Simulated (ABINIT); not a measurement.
# A GW run on PbS (Galena) in ABINIT, with inputs changed

Aim: change inputs of a GW run on PbS (Galena) and see what moves.

Method: PBE and many-body steps on it, plane waves, in ABINIT 10.8.3.

The database entry behind the starting cell differs from later determinations by our own check (about 0.1 % short), so it need not match the best structure at ambient conditions.

**1. The structure**

Symmetry: Fm-3m, No. 225, cubic system. Conventional cell: a = 5.931 Å, b = 5.931 Å, c = 5.931 Å, α = 90.00°, β = 90.00°, γ = 90.00°. Nearest to Pb lie 6 S at 2.97 Å. Nearest to S lie 6 Pb at 2.97 Å. Farther neighbours and most contacts between anions are not listed.

The cell and positions come from the Crystallography Open Database and are kept as given unless a step says otherwise. Spin-orbit coupling is left out unless a step names it.

**2. Screening, 4×4×4 mesh, 83 bands, screening to 136.1 eV**

This step: ABINIT 10.8.3; RPA screening on PBE, plane waves, norm-conserving pseudopotentials.

The RPA dielectric matrix is built and inverted for each q.

Input file run.abi:

```
acell 3*1.0 Angstrom
rprim 
  0.000000000000 2.965750000000 2.965750000000
  2.965750000000 0.000000000000 2.965750000000
  2.965750000000 2.965750000000 0.000000000000
ntypat 2
znucl 82 16
natom 2
typat 1 2
xred 
  0.000000000000 0.000000000000 0.000000000000
  0.500000000000 0.500000000000 0.500000000000
pp_dirpath "pseudos"
pseudos "Pb.upf, S.upf"
ecut 32
ngkpt 4 4 4
nshiftk 1
shiftk 0 0 0
kptopt 1
chksymbreak 0
istwfk *1
occopt 1
irdwfk 1
optdriver 3
nband 83
ecuteps 5
inclvkb 2
awtr 1
symchi 1
indata_prefix "in"
outdata_prefix "out"
tmpdata_prefix "tmp"
```

On the command line:

```bash
> OMP_NUM_THREADS=1 mpirun -n 4 abinit run.abi > log
```

What it wrote:

```text
.Version 10.8.3 of ABINIT. v10.8.2 released Aug 2026.

 Symmetries : space group Fm -3 m (#225); Bravais cF (face-center cubic)
[... echo of the input left out ...]
== DATASET  1 ==================================================================
-   mpi_nproc: 4, omp_nthreads: 1 (-1 if OMP is not activated)

--- !DatasetInfo
iteration_state: {dtset: 1, }
dimensions: {natom: 2, nkpt: 8, mband: 83, nsppol: 1, nspinor: 1, nspden: 1, mpw: 3071, }
cutoff_energies: {ecut:  32.0, pawecutdg:  -1.0, }
electrons: {nelect:   2.80000000E+01, charge:   0.00000000E+00, occopt:   1.00000000E+00, tsmear:   1.00000000E-02, }

 SCREENING: Calculation of the susceptibility and dielectric matrices

 Based on a program developped by R.W. Godby, V. Olevano, G. Onida, and L. Reining.
 Incorporated in ABINIT by V. Olevano, G.-M. Rignanese, and M. Torrent.
.Using double precision arithmetic ; gwpc =  8

[... cell and pseudopotentials left out ...]
--------------------------------------------------------------------------------

 ==== K-mesh for the wavefunctions ====
 Number of points in the irreducible wedge :     8
[... list of points left out ...]
 Together with 48 symmetry operations and time-reversal symmetry
 yields    64 points in the full Brillouin Zone.

 ==== Q-mesh for the screening function ====
 Number of points in the irreducible wedge :     8
[... list of points left out ...]
 Together with 48 symmetry operations and time-reversal symmetry
 yields    64 points in the full Brillouin Zone.

 setmesh: FFT mesh size selected  =    27x   27x   27
          total number of points  =        19683

 vcoul_init : cutoff-mode = AUXILIARY_FUNCTION
 q-points for optical limit:   1
     1)      0.000010    0.000020    0.000030

- screening: taking advantage of time-reversal symmetry
- Maximum band index for partially occupied states nbvw = 14
- Remaining bands to be divided among processors   nbcw = 69
- Number of bands treated by each node ~17

 Number of electrons calculated from density =   28.0000; Expected =   28.0000
 average of density, n =  0.079529
 r_s =    1.4425
 omega_plasma =   27.2032 [eV]

 calculating chi0 at frequencies [eV] :
  1    0.000000E+00    0.000000E+00
  2    0.000000E+00    2.720317E+01

--------------------------------------------------------------------------------
  q-point number  1        q = ( 0.000000, 0.000000, 0.000000) [r.l.u.]
--------------------------------------------------------------------------------
[... chi0 elements left out ...]
 For q-point:  0.000010 0.000020 0.000030
  dielectric constant =  71.1600
  dielectric constant without local fields =  77.8800

  Average fulfillment of the sum rule on Im[epsilon] for q-point    1 :     63.98  [%]
[... wings left out ...]
  q-point number  2        q = ( 0.250000, 0.000000, 0.000000) [r.l.u.]
--------------------------------------------------------------------------------
[... chi0 elements left out ...]
  Average fulfillment of the sum rule on Im[epsilon] for q-point    2 :     80.15  [%]

 [... 6 further q-points ...]
```

Elapsed: 13 s, on 4 MPI ranks of AMD EPYC 9R14 (Zen 4), shared host; peak memory 0.74 GiB; 52 s of CPU time.

Numbers from this step:

| Item | Value |
| --- | --- |
| ε∞ with local fields, on this mesh, along the program's q direction | 71.16 |
| the same without local fields | 77.88 |
| plasma frequency | 27.20 eV |
| plane waves in the screening matrix | 169 |

Local fields lower ε∞ by 9 %. On a Γ-centred mesh this coarse the value itself is usually too large, while a short band sum pulls it down.

**3. Base**

The self-energy is evaluated for the states that the input lists, and the levels follow from it, in one-shot runs by the linearised quasiparticle equation.

This step: G0W0 on PBE, plane waves, norm-conserving pseudopotentials.

Edit run.abi of step 2 so:

```diff
@@ -23,8 +23,17 @@
 irdwfk 1
-optdriver 3
+optdriver 4
 nband 83
+gwcalctyp 0
+ecutsigx 32
+symsigma 1
+nkptgw 2
+kptgw 
+  0.5000000000 0.0000000000 0.0000000000
+  0.0000000000 0.0000000000 0.0000000000
+bdgw 
+  12 17
+  12 17
 ecuteps 5
-inclvkb 2
-awtr 1
-symchi 1
+irdscr 1
+ppmodel 1
 indata_prefix "in"
```

What it wrote:

```text
.Version 10.8.3 of ABINIT. v10.8.2 released Aug 2026.

 Symmetries : space group Fm -3 m (#225); Bravais cF (face-center cubic)
[... echo of the input left out ...]
== DATASET  1 ==================================================================
-   mpi_nproc: 4, omp_nthreads: 1 (-1 if OMP is not activated)

--- !DatasetInfo
iteration_state: {dtset: 1, }
dimensions: {natom: 2, nkpt: 8, mband: 83, nsppol: 1, nspinor: 1, nspden: 1, mpw: 3071, }
cutoff_energies: {ecut:  32.0, pawecutdg:  -1.0, }
electrons: {nelect:   2.80000000E+01, charge:   0.00000000E+00, occopt:   1.00000000E+00, tsmear:   1.00000000E-02, }

 SIGMA: Calculation of the GW corrections

 Based on a program developped by R.W. Godby, V. Olevano, G. Onida, and L. Reining.
 Incorporated in ABINIT by V. Olevano, G.-M. Rignanese, and M. Torrent.
.Using double precision arithmetic ; gwpc =  8

[... cell and pseudopotentials left out ...]
--------------------------------------------------------------------------------

 ==== K-mesh for the wavefunctions ====
 Number of points in the irreducible wedge :     8
[... list of points left out ...]
 Together with 48 symmetry operations and time-reversal symmetry
 yields    64 points in the full Brillouin Zone.

 ==== Q-mesh for screening function ====
 Number of points in the irreducible wedge :     8
[... list of points left out ...]
 Together with 48 symmetry operations and time-reversal symmetry
 yields    64 points in the full Brillouin Zone.

 vcoul_init : cutoff-mode = AUXILIARY_FUNCTION
 q-points for optical limit:   1
     1)      0.000010    0.000020    0.000030
 setmesh: FFT mesh size selected  =    45x   45x   45
          total number of points  =        91125

 Number of electrons calculated from density =   28.0000; Expected =   28.0000
 average of density, n =  0.079529
 r_s =    1.4425
 omega_plasma =   27.2032 [eV]

 === KS Band Gaps ===
  >>>> For spin  1
   Minimum direct gap =   0.3621 [eV], located at k-point      :   0.5000  0.0000  0.0000
   Fundamental gap    =   0.3621 [eV], Top of valence bands at :   0.5000  0.0000  0.0000
                                       Bottom of conduction at :   0.5000  0.0000  0.0000
 SIGMA fundamental parameters:
 PLASMON POLE MODEL  1
 number of plane-waves for SigmaX                 3071
 number of plane-waves for SigmaC and W            169
 number of plane-waves for wavefunctions          3071
 number of bands                                    83
 number of independent spin polarizations            1
 number of spinorial components                      1
 number of k-points in IBZ                           8
 number of q-points in IBZ                           8
 number of symmetry operations                      48
 number of k-points in BZ                           64
 number of q-points in BZ                           64
 number of frequencies for dSigma/dE                 9
 frequency step for dSigma/dE [eV]                0.25
 number of omega for Sigma on real axis              0
 max omega for Sigma on real axis  [eV]           0.00
 zcut for avoiding poles [eV]                     0.10

 EPSILON^-1 parameters (SCR file):
 dimension of the eps^-1 matrix on file            169
 dimension of the eps^-1 matrix used               169
 number of plane-waves for wavefunctions          3071
 number of bands                                    83
 number of q-points in IBZ                           8
 number of frequencies                               2
 number of real frequencies                          1
 number of imag frequencies                          1

 matrix elements of self-energy operator (all in [eV])

 Perturbative Calculation

--- !SelfEnergy_ee
iteration_state: {dtset: 1, }
kpoint     : [   0.500,    0.000,    0.000, ]
spin       : 1
KS_gap     :    0.362
QP_gap     :    0.503
Delta_QP_KS:    0.141
data: !SigmaeeData |
     Band     E0 <VxcDFT>   SigX SigC(E0)      Z dSigC/dE  Sig(E)    E-E0       E
       12   5.324 -13.032 -15.902   2.361   0.768  -0.302 -13.423  -0.391   4.934
       13   5.324 -13.032 -15.902   2.361   0.768  -0.302 -13.423  -0.391   4.934
       14   7.111 -13.948 -15.279   1.145   0.784  -0.275 -14.093  -0.145   6.965
       15   7.473  -9.983  -6.606  -3.384   0.807  -0.239  -9.988  -0.005   7.468
       16   9.069 -10.961  -7.215  -3.505   0.807  -0.239 -10.766   0.195   9.264
       17   9.069 -10.961  -7.215  -3.505   0.807  -0.239 -10.766   0.195   9.264

--- !SelfEnergy_ee
iteration_state: {dtset: 1, }
kpoint     : [   0.000,    0.000,    0.000, ]
spin       : 1
KS_gap     :    7.387
QP_gap     :    8.156
Delta_QP_KS:    0.769
data: !SigmaeeData |
     Band     E0 <VxcDFT>   SigX SigC(E0)      Z dSigC/dE  Sig(E)    E-E0       E
[...]
15  12.321 -12.025  -7.002  -4.544   0.787  -0.271 -11.648   0.377  12.698
       16  12.321 -12.025  -7.002  -4.544   0.787  -0.271 -11.648   0.377  12.698
       17  12.321 -12.025  -7.002  -4.544   0.787  -0.271 -11.648   0.377  12.698

== END DATASET(S) ==============================================================
================================================================================

 -outvars: echo values of variables after computation  --------
           etotal      0.0000000000E+00
            nband          83
             nkpt           8
          spgroup         225
 [... the other variables as echoed above ...]

 Calculation completed.
```

Run time: 6.3 s. Hardware: 4 MPI ranks; peak memory 0.68 GiB.

This step gave:

```
G0W0 gap on the points computed              : 0.5030 eV
starting gap on the mesh                     : 0.3621 eV
k of the valence top                         : 0.5, 0, 0
k of the conduction bottom                   : 0.5, 0, 0
Z at the valence top                         : 0.784
Z at the conduction bottom                   : 0.807
least direct G0W0 gap on the computed points : 0.5030 eV
```

The gap on the mesh goes from 0.36 eV to 0.50 eV, a correction of +0.14 eV.

**4. Exchange cutoff**

Edit run.abi of step 3 so:

```diff
@@ -26,3 +26,3 @@
 gwcalctyp 0
-ecutsigx 32
+ecutsigx 4.8
 symsigma 1
```

What it wrote:

```text
.Version 10.8.3 of ABINIT. v10.8.2 released Aug 2026.

 Symmetries : space group Fm -3 m (#225); Bravais cF (face-center cubic)
[... echo of the input left out ...]
== DATASET  1 ==================================================================
-   mpi_nproc: 4, omp_nthreads: 1 (-1 if OMP is not activated)

--- !DatasetInfo
iteration_state: {dtset: 1, }
dimensions: {natom: 2, nkpt: 8, mband: 83, nsppol: 1, nspinor: 1, nspden: 1, mpw: 3071, }
cutoff_energies: {ecut:  32.0, pawecutdg:  -1.0, }
electrons: {nelect:   2.80000000E+01, charge:   0.00000000E+00, occopt:   1.00000000E+00, tsmear:   1.00000000E-02, }

 SIGMA: Calculation of the GW corrections

 Based on a program developped by R.W. Godby, V. Olevano, G. Onida, and L. Reining.
 Incorporated in ABINIT by V. Olevano, G.-M. Rignanese, and M. Torrent.
.Using double precision arithmetic ; gwpc =  8

[... cell and pseudopotentials left out ...]
--------------------------------------------------------------------------------

 ==== K-mesh for the wavefunctions ====
 Number of points in the irreducible wedge :     8
[... list of points left out ...]
 Together with 48 symmetry operations and time-reversal symmetry
 yields    64 points in the full Brillouin Zone.

 ==== Q-mesh for screening function ====
 Number of points in the irreducible wedge :     8
[... list of points left out ...]
 Together with 48 symmetry operations and time-reversal symmetry
 yields    64 points in the full Brillouin Zone.

 vcoul_init : cutoff-mode = AUXILIARY_FUNCTION
 q-points for optical limit:   1
     1)      0.000010    0.000020    0.000030
 setmesh: FFT mesh size selected  =    27x   27x   27
          total number of points  =        19683

 Number of electrons calculated from density =   28.0000; Expected =   28.0000
[...]
number of omega for Sigma on real axis              0
 max omega for Sigma on real axis  [eV]           0.00
 zcut for avoiding poles [eV]                     0.10

 EPSILON^-1 parameters (SCR file):
 dimension of the eps^-1 matrix on file            169
 dimension of the eps^-1 matrix used               169
 number of plane-waves for wavefunctions          3071
 number of bands                                    83
 number of q-points in IBZ                           8
 number of frequencies                               2
 number of real frequencies                          1
 number of imag frequencies                          1

 matrix elements of self-energy operator (all in [eV])

 Perturbative Calculation

--- !SelfEnergy_ee
iteration_state: {dtset: 1, }
kpoint     : [   0.500,    0.000,    0.000, ]
spin       : 1
KS_gap     :    0.362
QP_gap     :    0.352
Delta_QP_KS:   -0.011
data: !SigmaeeData |
     Band     E0 <VxcDFT>   SigX SigC(E0)      Z dSigC/dE  Sig(E)    E-E0       E
       12   5.324 -13.032 -15.641   2.361   0.768  -0.302 -13.223  -0.191   5.134
       13   5.324 -13.032 -15.641   2.361   0.768  -0.302 -13.223  -0.191   5.134
       14   7.111 -13.948 -14.675   1.145   0.784  -0.275 -13.620   0.328   7.439
[...]
--- !SelfEnergy_ee
iteration_state: {dtset: 1, }
kpoint     : [   0.000,    0.000,    0.000, ]
spin       : 1
KS_gap     :    7.387
QP_gap     :    8.711
Delta_QP_KS:    1.325
data: !SigmaeeData |
     Band     E0 <VxcDFT>   SigX SigC(E0)      Z dSigC/dE  Sig(E)    E-E0       E
[...]
16  12.321 -12.025  -6.154  -4.544   0.787  -0.271 -10.981   1.044  13.365
       17  12.321 -12.025  -6.154  -4.544   0.787  -0.271 -10.981   1.044  13.365

== END DATASET(S) ==============================================================
================================================================================

 -outvars: echo values of variables after computation  --------
           etotal      0.0000000000E+00
            nband          83
             nkpt           8
          spgroup         225
 [... the other variables as echoed above ...]

 Calculation completed.
```

Run time: 5.8 s. Hardware: 4 MPI ranks; peak memory 0.56 GiB.

This step gave:

```yaml
g0w0_gap_on_the_points_computed: 0.351 eV
starting_gap_on_the_mesh: 0.3621 eV
k_of_the_valence_top: 0.5, 0, 0
k_of_the_conduction_bottom: 0.5, 0, 0
z_at_the_valence_top: 0.784
z_at_the_conduction_bottom: 0.807
least_direct_g0w0_gap_on_the_computed_points: 0.351 eV
```

**5. Fewer bands in the self-energy**

Edit run.abi of step 4 so:

```diff
@@ -24,5 +24,5 @@
 optdriver 4
-nband 83
+nband 20
 gwcalctyp 0
-ecutsigx 4.8
+ecutsigx 32
 symsigma 1
```

What it wrote:

```text
.Version 10.8.3 of ABINIT. v10.8.2 released Aug 2026.

 Symmetries : space group Fm -3 m (#225); Bravais cF (face-center cubic)
[... echo of the input left out ...]
== DATASET  1 ==================================================================
-   mpi_nproc: 4, omp_nthreads: 1 (-1 if OMP is not activated)

--- !DatasetInfo
iteration_state: {dtset: 1, }
dimensions: {natom: 2, nkpt: 8, mband: 20, nsppol: 1, nspinor: 1, nspden: 1, mpw: 3071, }
cutoff_energies: {ecut:  32.0, pawecutdg:  -1.0, }
electrons: {nelect:   2.80000000E+01, charge:   0.00000000E+00, occopt:   1.00000000E+00, tsmear:   1.00000000E-02, }

 SIGMA: Calculation of the GW corrections

 Based on a program developped by R.W. Godby, V. Olevano, G. Onida, and L. Reining.
 Incorporated in ABINIT by V. Olevano, G.-M. Rignanese, and M. Torrent.
.Using double precision arithmetic ; gwpc =  8

[... cell and pseudopotentials left out ...]
--------------------------------------------------------------------------------

 ==== K-mesh for the wavefunctions ====
 Number of points in the irreducible wedge :     8
[... list of points left out ...]
 Together with 48 symmetry operations and time-reversal symmetry
 yields    64 points in the full Brillouin Zone.

 ==== Q-mesh for screening function ====
 Number of points in the irreducible wedge :     8
[... list of points left out ...]
 Together with 48 symmetry operations and time-reversal symmetry
 yields    64 points in the full Brillouin Zone.

 vcoul_init : cutoff-mode = AUXILIARY_FUNCTION
 q-points for optical limit:   1
     1)      0.000010    0.000020    0.000030
 setmesh: FFT mesh size selected  =    45x   45x   45
          total number of points  =        91125

 Number of electrons calculated from density =   28.0000; Expected =   28.0000
[...]
number of omega for Sigma on real axis              0
 max omega for Sigma on real axis  [eV]           0.00
 zcut for avoiding poles [eV]                     0.10

 EPSILON^-1 parameters (SCR file):
 dimension of the eps^-1 matrix on file            169
 dimension of the eps^-1 matrix used               169
 number of plane-waves for wavefunctions          3071
 number of bands                                    83
 number of q-points in IBZ                           8
 number of frequencies                               2
 number of real frequencies                          1
 number of imag frequencies                          1

 matrix elements of self-energy operator (all in [eV])

 Perturbative Calculation

--- !SelfEnergy_ee
iteration_state: {dtset: 1, }
kpoint     : [   0.500,    0.000,    0.000, ]
spin       : 1
KS_gap     :    0.362
QP_gap     :    0.172
Delta_QP_KS:   -0.190
data: !SigmaeeData |
     Band     E0 <VxcDFT>   SigX SigC(E0)      Z dSigC/dE  Sig(E)    E-E0       E
       12   5.324 -13.032 -15.902   3.963   0.787  -0.271 -12.172   0.860   6.185
       13   5.324 -13.032 -15.902   3.963   0.787  -0.271 -12.172   0.860   6.185
       14   7.111 -13.948 -15.279   2.896   0.806  -0.240 -12.685   1.262   8.373
[...]
--- !SelfEnergy_ee
iteration_state: {dtset: 1, }
kpoint     : [   0.000,    0.000,    0.000, ]
spin       : 1
KS_gap     :    7.387
QP_gap     :    8.499
Delta_QP_KS:    1.112
data: !SigmaeeData |
     Band     E0 <VxcDFT>   SigX SigC(E0)      Z dSigC/dE  Sig(E)    E-E0       E
[...]
16  12.321 -12.025  -7.002  -2.637   0.817  -0.224 -10.076   1.949  14.270
       17  12.321 -12.025  -7.002  -2.637   0.817  -0.224 -10.076   1.949  14.270

== END DATASET(S) ==============================================================
================================================================================

 -outvars: echo values of variables after computation  --------
           etotal      0.0000000000E+00
            nband          20
             nkpt           8
          spgroup         225
 [... the other variables as echoed above ...]

 Calculation completed.
```

Run time: 3.9 s. Hardware: 4 MPI ranks; peak memory 0.57 GiB; 15 s of CPU time.

This step gave:

```yaml
g0w0_gap_on_the_points_computed: 0.1720 eV
starting_gap_on_the_mesh: 0.3621 eV
k_of_the_valence_top: 0.5, 0, 0
k_of_the_conduction_bottom: 0.5, 0, 0
z_at_the_valence_top: 0.806
z_at_the_conduction_bottom: 0.827
least_direct_g0w0_gap_on_the_computed_points: 0.1720 eV
```

(Continued in part 2 of 3.)

[Paths, hosts, dates, memory and timing lines, banners, echoed tables and standing remarks are left out of the program output.]

[Logs are printed without paths, hosts, clocks, repeated set-up lines and the standing remarks that a program may print on its own settings, such as how far it seeks lower states.]

[Runs of the session that timed out or met a known fault of the program may be left out.]

[Hosts, paths, dates, database ids (printed as entryN), source tags and the programs' standing remarks are cut or masked in the printed files.]

[G0W0 gaps are taken among the corrected bands and points alone; a level outside them can change the order at an edge.]

[Where the unnamed code stands beside ABINIT at settings called matched, ABINIT's density can come from a denser mesh and the files from another edition; pairs whose starting gaps differed by over 0.03 eV were left out, so agreement reads better than it is.]
